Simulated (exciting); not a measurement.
# Electron–core-hole interaction in the S K spectrum of NaYS2, part 2 of 3

How far do the exchange and direct terms reshape the S K edge of NaYS2?

exciting sodium; X-ray absorption, core-level Bethe-Salpeter equation, exchange and statically screened direct term, Tamm-Dancoff, all-electron LAPW+lo LDA.

So far. Step 3 (A richer basis for the empty states): Against the first ground state the total energy moves by -6 meV an atom and the gap by 0.00 eV.

### Step 4. Screening, kernels and BSE for S atom 2

The absorber has 3 Y at 2.74 Å and 3 Na at 2.91 Å (distorted octahedral, site symmetry 3m).

input.xml

```
<input>
  <title>NaYS2</title>
  <structure speciespath="." autormt="false" epslat="1.0e-5">
    <crystal>
      <basevect>3.7420356713 2.1604653020 12.5143963036</basevect>
      <basevect>-3.7420356713 2.1604653020 12.5143963036</basevect>
      <basevect>0.0000000000 -4.3209306043 12.5143963036</basevect>
    </crystal>
    <species speciesfile="Y.xml" rmt="2.464">
      <atom coord="0.5000000000 0.5000000000 0.5000000000"/>
    </species>
    <species speciesfile="S.xml" rmt="2.300">
      <atom coord="0.7574000000 0.7574000000 0.7574000000"/>
      <atom coord="0.2426000000 0.2426000000 0.2426000000"/>
    </species>
    <species speciesfile="Na.xml" rmt="2.300">
      <atom coord="0.0000000000 0.0000000000 0.0000000000"/>
    </species>
  </structure>
  <groundstate do="skip" xctype="LDA_PW" ngridk="3 3 3" rgkmax="7" gmaxvr="14" nempty="8" swidth="0.001" maxscl="100" epsengy="1e-5"/>
  <xs xstype="BSE" ngridk="3 3 3" ngridq="3 3 3" vkloff="0.097 0.273 0.493" rgkmax="7" nempty="40" gqmax="3" lmaxapwwf="5" lmaxemat="2" broad="0.01654" tevout="true">
    <energywindow intv="87.424 89.041" points="439"/>
    <screening screentype="full" nempty="65"/>
    <BSE xas="true" xasspecies="2" xasatom="1" xasedge="K" bsetype="singlet" nstlxas="1 36"/>
    <qpointset>
      <qpoint>0 0 0</qpoint>
    </qpointset>
    <plan>
      <doonly task="xsgeneigvec"/>
      <doonly task="writepmatxs"/>
      <doonly task="scrgeneigvec"/>
      <doonly task="scrwritepmat"/>
      <doonly task="screen"/>
      <doonly task="scrcoulint"/>
      <doonly task="exccoulint"/>
    </plan>
  </xs>
</input>
```

input.xml for the last start (plan only)

```
  <plan>
    <doonly task="bse"/>
  </plan>
```

Run with:

```console
$ OMP_NUM_THREADS=1 mpirun -n 2 exciting
$ OMP_NUM_THREADS=2 exciting
```

Numbers of over 12 decimals in the logs are rounded to 6 here.

What it wrote:

```text
| EXCITING SODIUM started for task xsgeneigvec ( 301)                          =
One-shot GS runs for BSE calculations
One-shot GS runs for k+qmt/2 grids
Info(xsgeneigvec): Generating eigenvectors for Q-point      1
Info(xsgeneigvec): Generation of eigenvectors finished
| EXCITING SODIUM started for task writepmatxs ( 320)                          =
Info(writepmatxs): Momentum matrix elements finished
| EXCITING SODIUM started for task scrgeneigvec ( 401)                         =
One-shot GS runs for BSE calculations
One-shot GS runs for k+qmt/2 grids
Info(xsgeneigvec): Generating eigenvectors for Q-point      1
Using screening GS parameters.
Info(xsgeneigvec): Generation of eigenvectors finished
| EXCITING SODIUM started for task scrwritepmat ( 420)                         =
Info(writepmatxs): Momentum matrix elements finished
Info(scrwritepmat): Momentum matrix elements for screening finished
| EXCITING SODIUM started for task screen ( 430)                               =
Info(screenlauncher): Calculating screening for unshifted q-grid.
Info(screenlauncher): Number of q points:       6
Info(screenlauncher): lowest (partially)  unoccupied state:     17
Info(screenlauncher): highest (partially) occupied state  :     16
Info(screenlauncher): number of occupied states considered:   16
Info(screenlauncher): number of unoccupied states considered:   66
Info(screenlauncher): Starting loop over q-points
Info(screenlauncher): Screening for unshifted q-grid finished
Info(screenlauncher): Screening finished
| EXCITING SODIUM started for task scrcoulint ( 440)                           =
Info(scrcoulintlauncher): Setting up screened Coulomb interaction matrix W.
Info(scrcoulintlauncher): Using momentum transfer vectors from list :   1 to  1
Info(scrcoulintlauncher): Calculating screened Coulomb interaction matrix W
Info(scrcoulintlauncher): Momentum transfer list index: iqmt=  1
Info(scrcoulintlauncher): Momentum transfer: vqmtl=   0.000   0.000   0.000
Info(scrcoulintlauncher): Calculating RR block of W
Info(scrcoulint): Inspecting occupations...
Info(setranges_modxs): Number of non-reduced k-points:       27
Info(setranges_modxs): Number of states considered:       57
Info(setranges_modxs): Number of (partially) occupied states:       10
Info(setranges_modxs): Highest (partially) occupied states:       16
Info(setranges_modxs): Number of (partially) unoccupied states:       41
Info(setranges_modxs): Lowest (partially) unoccupied states:       17
Info(scrcoulint): Selecting transitions...
Info(select_transitions): Inspecting transitions in the  band interval:
  lowest occupied state:   1
  highest occupied state:   2
  lowest unoccupied state:  17
  highest unoccupied state:  52
  Opening gap with a scissor of:      0.000/H      0.000/eV
Info(select_transitions): Number of participating transitions:    1944
Info(scrcoulint): Size of file SCCLI will be about     0.029200 GB
Info(scrcoulint): Using q-grid
Info(scrcoulint): Number of reduced q-points:      6
Info(scrcoulint): Number of non-reduced q-points:     27
Info(scrcoulint): Calculating W(G1,G2,qr) fourier coefficients
Info(scrcoulint): Calculating W matrix elements
Info(scrcoulintlauncher): Screened coulomb interaction finished for iqmt=   1
| EXCITING SODIUM started for task exccoulint ( 441)                           =
Info(exccoulintlauncher): Setting up exchange interaction matrix V.
Info(exccoulintlauncher): Using momentum transfer vectors from list :   1 to  1
Info(exccoulintlauncher):Calculating exchange interaction matrix V
Info(exccoulintlauncher): Momentum transfer list index: iqmt=  1
Info(exccoulintlauncher): Momentum transfer: vqmtl=   0.000   0.000   0.000
Info(exccoulintlauncher): Calculating RR block of V
Info(exccoulint): Inspecting occupations...
Info(setranges_modxs): Number of non-reduced k-points:       27
Info(setranges_modxs): Number of states considered:       57
Info(setranges_modxs): Number of (partially) occupied states:       10
Info(setranges_modxs): Highest (partially) occupied states:       16
Info(setranges_modxs): Number of (partially) unoccupied states:       41
Info(setranges_modxs): Lowest (partially) unoccupied states:       17
Info(exccoulint): Selecting transitions...
Info(select_transitions): Inspecting transitions in the  band interval:
  lowest occupied state:   1
  highest occupied state:   2
  lowest unoccupied state:  17
  highest unoccupied state:  52
  Opening gap with a scissor of:      0.000/H      0.000/eV
Info(select_transitions): Number of participating transitions:    1944
Info(exccoulint): Size of file EXCLI will be about     0.029200 GB
Info(exccoulint): Generating plane wave matrix elements for momentum transfer iqmt=   1
  Timing (in seconds)	   :     589.164
Info(exccoulint): Generating V matrix elements
Info(exccoulint): Zeroing Coulomb potential at G+qmt index:  1
Info(exccoulintlauncher): Exchange interaction finished for iqmt=   1
| EXCITING SODIUM started for task bse ( 445)                                  =
Info(bselauncher): Init time:    1.124261
Info(bselauncher): Setting up and diagonalizing BSE Hamiltonian.
Info(bselauncher): Using momentum transfer vectors from list :   1 to  1
Info(bselauncher): Distributing qmt-points over   1 processes.
Info(bselauncher): BSE type: singlet
Info(bselauncher): Momentum transfer list index: iqmt=  1
Info(bselauncher): Momentum transfer: vqmtl=   0.000   0.000   0.000
Info(bse): Inspecting occupations...
Info(setranges_modxs): Number of non-reduced k-points:       27
Info(setranges_modxs): Number of states considered:       57
Info(setranges_modxs): Number of (partially) occupied states:       10
Info(setranges_modxs): Highest (partially) occupied states:       16
Info(setranges_modxs): Number of (partially) unoccupied states:       41
Info(setranges_modxs): Lowest (partially) unoccupied states:       17
Info(select_transitions): Inspecting transitions in the  band interval:
  lowest occupied state:   1
  highest occupied state:   2
  lowest unoccupied state:  17
  highest unoccupied state:  52
  Opening gap with a scissor of:      0.000/H      0.000/eV
Info(select_transitions): Number of participating transitions:    1944
Info(bse): Selecting transitions...
Info(bse):bsegap (eV):  2390.828948
Info(bse): Assembling BSE matrix
  RR/RA blocks of global BSE-Hamiltonian:
  Size of the Hamiltonian:    1944
  Number of k-points:      27
  Distributing matrix to   1 processes
  Local matrix shape   1944 x  1944
Info(bse): max local RAM needed for BSE matrices ~     0.056314 GB
Info(setup_bse_block): Setting up RR part of hamiltonian
Info(setup_bse_block): Singlet spin state
Info(bse): Diagonalizing RR Hamiltonian (TDA)
Info(bse): Invoking Lapack routine ZHEEVR
      1944 eigen solutions found in the interval:
         i1=       1 i2=    1944
Info(bse): Writing excition energies and oscillator strengths to text file.
Info(makespectrum_dist): Making spectrum using formula for coupling with time reversed AR basis.
Info(makespectrum_dist): Using formalism for vanishing momentum transfer.
Info(writederived): Writing quantities derived from the macroscopic dielectric function.
Info(bselauncher): Spectrum finished for iqmt=  1
Info(bselauncher): All done for BSE type singlet
```

The job ended after 18 min (2 MPI ranks of Arm Neoverse V1, shared host).

Wall time by task: xsgeneigvec 6.7 s, writepmatxs 6.9 s, scrgeneigvec 5.2 s, scrwritepmat 3.6 s, screen 2.2 min, scrcoulint 5.6 min, exccoulint 9.9 min, bse 8 s.

The S K spectrum of S atom 2 (energy from the Kohn–Sham onset, core level to the lowest empty state found on the meshes used, 2390.83 eV; the shifted mesh sets it, since it comes nearer the band minimum than the ground-state mesh; Im ε scaled to the maximum of the singlet run; cut below the end of the band set):

```
E (eV)  isotropic  ε ⊥ c  ε ∥ c
  -4.5       0.02   0.02   0.03
  -4.0       0.03   0.03   0.03
  -3.5       0.04   0.03   0.04
  -3.0       0.05   0.04   0.05
  -2.5       0.06   0.06   0.07
  -2.0       0.09   0.08   0.11
  -1.5       0.15   0.12   0.20
  -1.0       0.32   0.24   0.48
  -0.5       0.51   0.44   0.66
   0.0       0.61   0.63   0.57
   0.5       0.69   0.75   0.57
   1.0       0.65   0.73   0.50
   1.5       0.76   0.84   0.58
   2.0       0.90   0.99   0.71
   2.5       0.98   1.00   0.95
   3.0       0.97   0.91   1.10
   3.5       0.99   0.88   1.21
   4.0       0.90   0.81   1.08
   4.5       0.83   0.80   0.90
   5.0       0.86   0.90   0.80
   5.5       0.90   0.98   0.75
   6.0       0.69   0.74   0.59
   6.5       0.56   0.60   0.47
   7.0       0.51   0.54   0.45
   7.5       0.50   0.54   0.41
   8.0       0.40   0.43   0.36
   8.5       0.35   0.35   0.35
   9.0       0.35   0.33   0.39
   9.5       0.35   0.33   0.39
  10.0       0.33   0.31   0.38
  10.5       0.36   0.34   0.40
  11.0       0.40   0.40   0.41
  11.5       0.39   0.38   0.43
  12.0       0.37   0.34   0.44
  12.5       0.38   0.34   0.45
  13.0       0.35   0.31   0.42
  13.5       0.34   0.31   0.40
  14.0       0.36   0.35   0.37
  14.5       0.37   0.38   0.36
  15.0       0.37   0.39   0.31
  15.5       0.34   0.37   0.29
  16.0       0.29   0.32   0.23
  16.5       0.26   0.27   0.23
  17.0       0.24   0.25   0.23
  17.5       0.23   0.24   0.22
  18.0       0.22   0.23   0.22
  18.5       0.26   0.25   0.27
```

Maxima (height): 0.5 eV (0.69), 2.4 eV (0.98), 3.3 eV (1.00), 5.3 eV (0.92), 7.2 eV (0.52), 11.2 eV (0.41) and 14.6 eV (0.37); 1 lower ones aren't listed.

The Hamiltonian has 1944 rows. The lowest groups of eigenvalues and the brightest ones, on the scale above. Core spinors bring spin-forbidden partners, so dark means forbidden by spin or by symmetry, and the shifted mesh splits states that symmetry would keep together:

```
energy (eV)  states within 10 meV  relative strength
     -0.787                     2               1.00
     -0.712                     2               0.50
     -0.406                     2               0.88
     -0.235                     2               0.46
     -0.182                     2               0.27
     -0.106                     2              0.023
     -0.005                     2               0.79
      0.326                     2               0.68
      0.539                     2               0.81
      5.266                     2               0.71
      5.559                     2               0.89
```

### Step 5. Independent particles

input.xml, as its differences from that of step 4:

```diff
@@ -23,3 +23,3 @@
     <screening screentype="full" nempty="65"/>
-    <BSE xas="true" xasspecies="2" xasatom="1" xasedge="K" bsetype="singlet" nstlxas="1 36"/>
+    <BSE xas="true" xasspecies="2" xasatom="1" xasedge="K" bsetype="IP" nstlxas="1 36"/>
     <qpointset>
@@ -28,9 +28,3 @@
     <plan>
-      <doonly task="xsgeneigvec"/>
-      <doonly task="writepmatxs"/>
-      <doonly task="scrgeneigvec"/>
-      <doonly task="scrwritepmat"/>
-      <doonly task="screen"/>
-      <doonly task="scrcoulint"/>
-      <doonly task="exccoulint"/>
+      <doonly task="bse"/>
     </plan>
```

Run with:

```console
$ OMP_NUM_THREADS=2 exciting
```

What it wrote:

```text
| EXCITING SODIUM started for task bse ( 445)                                  =
Info(bselauncher): Init time:    1.130319
Info(bselauncher): Setting up and diagonalizing BSE Hamiltonian.
Info(bselauncher): Using momentum transfer vectors from list :   1 to  1
Info(bselauncher): Distributing qmt-points over   1 processes.
Info(bselauncher): BSE type: IP
Info(bselauncher): Momentum transfer list index: iqmt=  1
Info(bselauncher): Momentum transfer: vqmtl=   0.000   0.000   0.000
Info(bse): Inspecting occupations...
Info(setranges_modxs): Number of non-reduced k-points:       27
[...]
highest unoccupied state:  52
  Opening gap with a scissor of:      0.000/H      0.000/eV
Info(select_transitions): Number of participating transitions:    1944
Info(bse): Selecting transitions...
Info(bse):bsegap (eV):  2390.828948
Info(bse): IP requested, nothing much to do
Info(bse): Writing excition energies and oscillator strengths to text file.
Info(makespectrum_dist): Making spectrum using formula for coupling with time reversed AR basis.
Info(makespectrum_dist): Using formalism for vanishing momentum transfer.
Info(writederived): Writing quantities derived from the macroscopic dielectric function.
Info(bselauncher): Spectrum finished for iqmt=  1
Info(bselauncher): All done for BSE type IP
```

It took 3 s on 2 threads.

Maxima (height): 5.1 eV (0.66), 6.6 eV (0.94), 12.0 eV (0.52), 13.5 eV (0.49) and 16.0 eV (0.51). The spectrum differs from the singlet run by 52 % r.m.s. Moving the earlier curve by +3.1 eV leaves 25 %. The highest maximum lies at 6.6 eV (0.94), against 3.3 eV (1.00).

### Step 6. Exchange alone

input.xml, as its differences from that of step 5:

```diff
@@ -23,3 +23,3 @@
     <screening screentype="full" nempty="65"/>
-    <BSE xas="true" xasspecies="2" xasatom="1" xasedge="K" bsetype="IP" nstlxas="1 36"/>
+    <BSE xas="true" xasspecies="2" xasatom="1" xasedge="K" bsetype="RPA" nstlxas="1 36"/>
     <qpointset>
```

Run with:

```console
$ OMP_NUM_THREADS=2 exciting
```

What it wrote:

```text
| EXCITING SODIUM started for task bse ( 445)                                  =
Info(bselauncher): Init time:    1.128242
Info(bselauncher): Setting up and diagonalizing BSE Hamiltonian.
Info(bselauncher): Using momentum transfer vectors from list :   1 to  1
Info(bselauncher): Distributing qmt-points over   1 processes.
Info(bselauncher): BSE type: RPA
Info(bselauncher): Momentum transfer list index: iqmt=  1
Info(bselauncher): Momentum transfer: vqmtl=   0.000   0.000   0.000
Info(bse): Inspecting occupations...
Info(setranges_modxs): Number of non-reduced k-points:       27
[...]
Info(setup_bse_block): Setting up RR part of hamiltonian
Info(setup_bse_block): Using RPA approximation
Info(bse): Diagonalizing RR Hamiltonian (TDA)
Info(bse): Invoking Lapack routine ZHEEVR
      1944 eigen solutions found in the interval:
         i1=       1 i2=    1944
Info(bse): Writing excition energies and oscillator strengths to text file.
Info(makespectrum_dist): Making spectrum using formula for coupling with time reversed AR basis.
Info(makespectrum_dist): Using formalism for vanishing momentum transfer.
Info(writederived): Writing quantities derived from the macroscopic dielectric function.
Info(bselauncher): Spectrum finished for iqmt=  1
Info(bselauncher): All done for BSE type RPA
```

Elapsed: 9 s, on 2 threads.

Maxima (height): 5.1 eV (0.66), 6.6 eV (0.94), 12.0 eV (0.52), 13.5 eV (0.49) and 16.0 eV (0.51). The spectrum is that of the independent-particle run within 1 %.

### Step 7. Broadening

Changed against the first singlet run: half width (eV) from 0.45 to 1.35.

input.xml, as its differences from that of step 6:

```diff
@@ -20,6 +20,6 @@
   <groundstate do="skip" xctype="LDA_PW" ngridk="3 3 3" rgkmax="7" gmaxvr="14" nempty="8" swidth="0.001" maxscl="100" epsengy="1e-5"/>
-  <xs xstype="BSE" ngridk="3 3 3" ngridq="3 3 3" vkloff="0.097 0.273 0.493" rgkmax="7" nempty="40" gqmax="3" lmaxapwwf="5" lmaxemat="2" broad="0.01654" tevout="true">
+  <xs xstype="BSE" ngridk="3 3 3" ngridq="3 3 3" vkloff="0.097 0.273 0.493" rgkmax="7" nempty="40" gqmax="3" lmaxapwwf="5" lmaxemat="2" broad="0.04961" tevout="true">
     <energywindow intv="87.424 89.041" points="439"/>
     <screening screentype="full" nempty="65"/>
-    <BSE xas="true" xasspecies="2" xasatom="1" xasedge="K" bsetype="RPA" nstlxas="1 36"/>
+    <BSE xas="true" xasspecies="2" xasatom="1" xasedge="K" bsetype="singlet" nstlxas="1 36"/>
     <qpointset>
```

Run with:

```console
$ OMP_NUM_THREADS=2 exciting
```

What it wrote:

```text
| EXCITING SODIUM started for task bse ( 445)                                  =
Info(bselauncher): Init time:    1.128266
Info(bselauncher): Setting up and diagonalizing BSE Hamiltonian.
Info(bselauncher): Using momentum transfer vectors from list :   1 to  1
Info(bselauncher): Distributing qmt-points over   1 processes.
Info(bselauncher): BSE type: singlet
Info(bselauncher): Momentum transfer list index: iqmt=  1
Info(bselauncher): Momentum transfer: vqmtl=   0.000   0.000   0.000
Info(bse): Inspecting occupations...
[...]
Info(setup_bse_block): Setting up RR part of hamiltonian
Info(setup_bse_block): Singlet spin state
Info(bse): Diagonalizing RR Hamiltonian (TDA)
Info(bse): Invoking Lapack routine ZHEEVR
      1944 eigen solutions found in the interval:
         i1=       1 i2=    1944
Info(bse): Writing excition energies and oscillator strengths to text file.
Info(makespectrum_dist): Making spectrum using formula for coupling with time reversed AR basis.
Info(makespectrum_dist): Using formalism for vanishing momentum transfer.
Info(writederived): Writing quantities derived from the macroscopic dielectric function.
Info(bselauncher): Spectrum finished for iqmt=  1
Info(bselauncher): All done for BSE type singlet
```

Elapsed: 9 s, on 2 threads.

The spectrum differs from the singlet run by 16 % r.m.s. The highest maximum lies at 3.2 eV (0.79), against 3.3 eV (1.00). Only the width of each line changes; the area stays. A table step wider than the lines misses their tops.

```
E (eV)  first run  this run
 -10.0       0.01      0.02
  -9.0       0.01      0.03
  -8.0       0.01      0.03
  -7.0       0.01      0.04
  -6.0       0.02      0.05
  -5.0       0.02      0.06
  -4.0       0.03      0.08
  -3.0       0.05      0.12
  -2.0       0.09      0.20
  -1.0       0.32      0.34
   0.0       0.61      0.50
   1.0       0.65      0.62
   2.0       0.90      0.73
   3.0       0.97      0.79
   4.0       0.90      0.77
   5.0       0.86      0.73
   6.0       0.69      0.63
   7.0       0.51      0.52
   8.0       0.40      0.44
   9.0       0.35      0.39
  10.0       0.33      0.37
  11.0       0.40      0.37
  12.0       0.37      0.36
  13.0       0.35      0.35
  14.0       0.36      0.34
  15.0       0.37      0.32
  16.0       0.29      0.29
  17.0       0.24      0.26
  18.0       0.22      0.25
```

[end of part 2 of 3]

[Banner, clock and machine lines of the logs are left out without a mark of their own.]

[Logs are printed without paths, hosts, clocks, repeated set-up lines and the standing remarks that a program may print on its own settings, such as how far it seeks lower states.]

[Hosts, paths, dates, database ids (printed as entryN), source tags and the programs' standing remarks are cut or masked in the printed files.]
